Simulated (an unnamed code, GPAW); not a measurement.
# Accuracy in the optics of Te2Pd (model structure), part 2 of 2

How far do the settings move the optical read-outs of Te2Pd (model structure)? The structure is a model built here, which may or may not match a known phase. The cell is first relaxed with the unnamed code.

GPAW 26.7.0; DFT, LDA, plane-wave PAW (GPAW data sets), scalar-relativistic, RPA, optical limit.

So far. Step 3 (Ground state): There is a gap, 0.28 eV on this mesh (points off the mesh can give less), so no carriers' term is needed. Step 6 (Tetrahedron sum): The static polarisability goes from 18.8 to 14.7 Å and the strongest peak goes from 1.11 to 1.15 eV.

## Step 7: Fewer bands

Transitions reach only as high as the empty bands summed, and the bands left out also lower the static response.

Input file df.py:

```python
from gpaw.response.df import DielectricFunction

df = DielectricFunction('full.gpw', frequencies={'type': 'nonlinear', 'domega0': 0.03, 'omega2': 8},
                        ecut=30,
                        eta=0.15,
                        nbands=27,
                        truncation='2D',
                        txt='df.txt')
for direction in ['x']:
    df.get_polarizability(xc='RPA', direction=direction, filename=f'df_{direction}.csv')
```

Run with:

```sh
$ OMP_NUM_THREADS=1 python df.py
```

Numbers of over 12 decimals in the logs are rounded to 6 here.

The program printed:

```text
Using integrator: PointIntegrator
NonLinearFrequencyDescriptor(from 0.000 to 61.014 eV, 490 points)
Nonperiodic BCs:  [False False  True]
Using integrator: PointIntegrator
NonLinearFrequencyDescriptor(from 0.000 to 61.014 eV, 490 points)
Nonperiodic BCs:  [False False  True]

Calculating chi0 body with:
    Ground state adapter containing:
    Number of spins: 1
    Number of kpoints: 576
    Number of irreducible kpoints: 61
    Number of completely occupied states: 14
    Number of partially occupied states: 14

    Linear response parametrization:
    q_c: [0.0, 0.0, 0.0]
[...]
Calculating chi0 optical extensions with:
    Ground state adapter containing:
    Number of spins: 1
    Number of kpoints: 576
    Number of irreducible kpoints: 61
    Number of completely occupied states: 14
    Number of partially occupied states: 14

    Linear response parametrization:
    Number of frequency points: 490
    Planewave cutoff: 30.0
    Number of bands: 27
    Number of planewaves: 95
    Broadening (eta): 0.15
Integrating chi0 head and wings.

Symmetries of q_c:
    Direct symmetries (Uq -> q): 6
    Indirect symmetries (TUq -> q): 6
In total 12 allowed symmetries.

61 groups of equivalent kpoints. 89.409722% reduction.

Integral kind: spectral function wings
```

Numbers from this step:

- static polarisability along x: 18.66 Å
- strongest absorbance peak: 1.109 eV
- peak absorbance: 13.23 %

The runs together. The absorbance of the free sheet by photon energy; read off at these points:

```csv
photon energy (eV),base run (%),fewer bands (%)
0.00,0,0
0.50,1.93,1.92
1.00,12.1,12.0
1.11,13.3,13.2
1.50,9.72,9.68
2.00,8.96,8.96
2.50,9.34,9.38
3.00,7.86,7.94
3.26,9.24,9.39
3.50,6.46,6.64
4.00,4.40,4.48
4.50,5.76,5.86
5.00,5.53,5.57
5.50,11.1,-
5.71,12.3,-
6.00,11.1,-
6.50,9.99,-
7.00,9.28,-
7.50,7.37,-
8.00,6.25,-
8.50,5.82,-
9.00,7.20,-
9.50,7.01,-
10.00,8.36,-
10.50,7.20,-
11.00,6.16,-
11.50,6.18,-
12.00,5.58,-
12.50,5.03,-
13.00,5.09,-
13.50,5.56,-
14.00,5.58,-
14.50,5.03,-
15.00,4.32,-
15.50,3.99,-
16.00,3.75,-
16.50,3.32,-
```

The static polarisability goes from 18.8 to 18.7 Å and the strongest peak stays at 1.11 eV.

## Step 8: Broadening, 0.3 eV

The broadening is typed; it stands in for lifetimes and for the finite mesh, and it sets peak heights.

Changes to df.py since step 7:

```diff
@@ -4,4 +4,4 @@
                         ecut=30,
-                        eta=0.15,
-                        nbands=27,
+                        eta=0.3,
+                        nbands=54,
                         truncation='2D',
```

Run with:

```sh
$ OMP_NUM_THREADS=1 python df.py
```

The program printed:

```text
Using integrator: PointIntegrator
NonLinearFrequencyDescriptor(from 0.000 to 70.925 eV, 507 points)
Nonperiodic BCs:  [False False  True]
Using integrator: PointIntegrator
NonLinearFrequencyDescriptor(from 0.000 to 70.925 eV, 507 points)
Nonperiodic BCs:  [False False  True]

Calculating chi0 body with:
    Ground state adapter containing:
    Number of spins: 1
    Number of kpoints: 576
    Number of irreducible kpoints: 61
    Number of completely occupied states: 14
    Number of partially occupied states: 14

    Linear response parametrization:
    q_c: [0.0, 0.0, 0.0]
[...]
Calculating chi0 optical extensions with:
    Ground state adapter containing:
    Number of spins: 1
    Number of kpoints: 576
    Number of irreducible kpoints: 61
    Number of completely occupied states: 14
    Number of partially occupied states: 14

    Linear response parametrization:
    Number of frequency points: 507
    Planewave cutoff: 30.0
    Number of bands: 54
    Number of planewaves: 95
    Broadening (eta): 0.3
Integrating chi0 head and wings.

Symmetries of q_c:
    Direct symmetries (Uq -> q): 6
    Indirect symmetries (TUq -> q): 6
In total 12 allowed symmetries.

61 groups of equivalent kpoints. 89.409722% reduction.

Integral kind: spectral function wings
```

This step gave:

```
static polarisability along x : 17.73 Å
strongest absorbance peak     : 5.783 eV
peak absorbance               : 10.92 %
```

The runs together. Table of absorbance of the free sheet by photon energy; read off at these points:

```csv
photon energy (eV),base run (%),"broadening, 0.3 eV (%)"
0.00,0,0
0.50,1.93,2.11
1.00,12.1,9.35
1.11,13.3,10.2
1.21,12.4,10.5
1.50,9.72,9.75
2.00,8.96,8.97
2.50,9.34,8.82
3.00,7.86,8.08
3.26,9.24,8.13
3.50,6.46,6.87
4.00,4.40,5.17
4.50,5.76,5.68
5.00,5.53,6.39
5.50,11.1,10.0
5.71,12.3,10.9
5.77,12.2,10.9
6.00,11.1,10.7
6.50,9.99,9.85
7.00,9.28,8.96
7.50,7.37,7.60
8.00,6.25,6.56
8.50,5.82,6.31
9.00,7.20,7.00
9.50,7.01,7.20
10.00,8.36,7.87
10.50,7.20,7.11
11.00,6.16,6.33
11.50,6.18,6.13
12.00,5.58,5.64
12.50,5.03,5.17
13.00,5.09,5.21
13.50,5.56,5.49
14.00,5.58,5.43
14.50,5.03,4.99
15.00,4.32,4.41
15.50,3.99,4.07
16.00,3.75,3.80
16.50,3.32,3.42
```

The static polarisability goes from 18.8 to 17.7 Å and the strongest peak, at 1.11 eV before, now lies at 5.78 eV (another peak of like height takes the lead).

## Step 9: The ladder

Results by setting:

```csv
no.,run,static polarisability along x (Å)
1,"dielectric function, RPA",18.83
2,tetrahedron sum,14.65
3,fewer bands,18.66
4,"broadening, 0.3 eV",17.73
```

## Step 10: Summary of results

```json
{"static polarisability along x": "18.8 Å", "strongest absorbance peak": "1.11 eV", "peak absorbance": "13.3 %"}
```

The static polarisability moves most in “tetrahedron sum” (-22 %) and “broadening, 0.3 eV” (-6 %). It changes by under 1 % in “fewer bands”. In the base run the highest peak of the absorbance is 13.3 % of normally incident light, at 1.11 eV (E ∥ x, up to 17 eV). Across the runs of step 9 the static polarisability along x runs from 14.7 Å (tetrahedron sum) to 18.8 Å (dielectric function, RPA). Excitons and phonon-assisted transitions are missing; LDA gaps are as a rule too small, which pulls the onset down and the polarisability up. Spin-orbit coupling is left out although heavy atoms are present. The sum runs over mesh points, so small or evenly spaced maxima can still be ripples of the mesh. The curves end at 17 eV, about where the summed bands run out. GPAW gives the polarisability directly, with the Coulomb interaction cut off across the sheet. The gap is small and seen on the mesh alone; bands may touch between the points, and no carriers' term was added. In this version of GPAW the matrix elements of the optical limit are incomplete, which can lower ε − 1 by up to a tenth where first-row anions or d states rule, and shift it by more in d metals.

[Machine, clock and banner lines and Python warnings are left out of the logs.]

[Logs are printed without paths, hosts, clocks, repeated set-up lines and the standing remarks that a program may print on its own settings, such as how far it seeks lower states.]

[Hosts, paths, dates, database ids (printed as entryN), source tags and the programs' standing remarks are cut or masked in the printed files.]
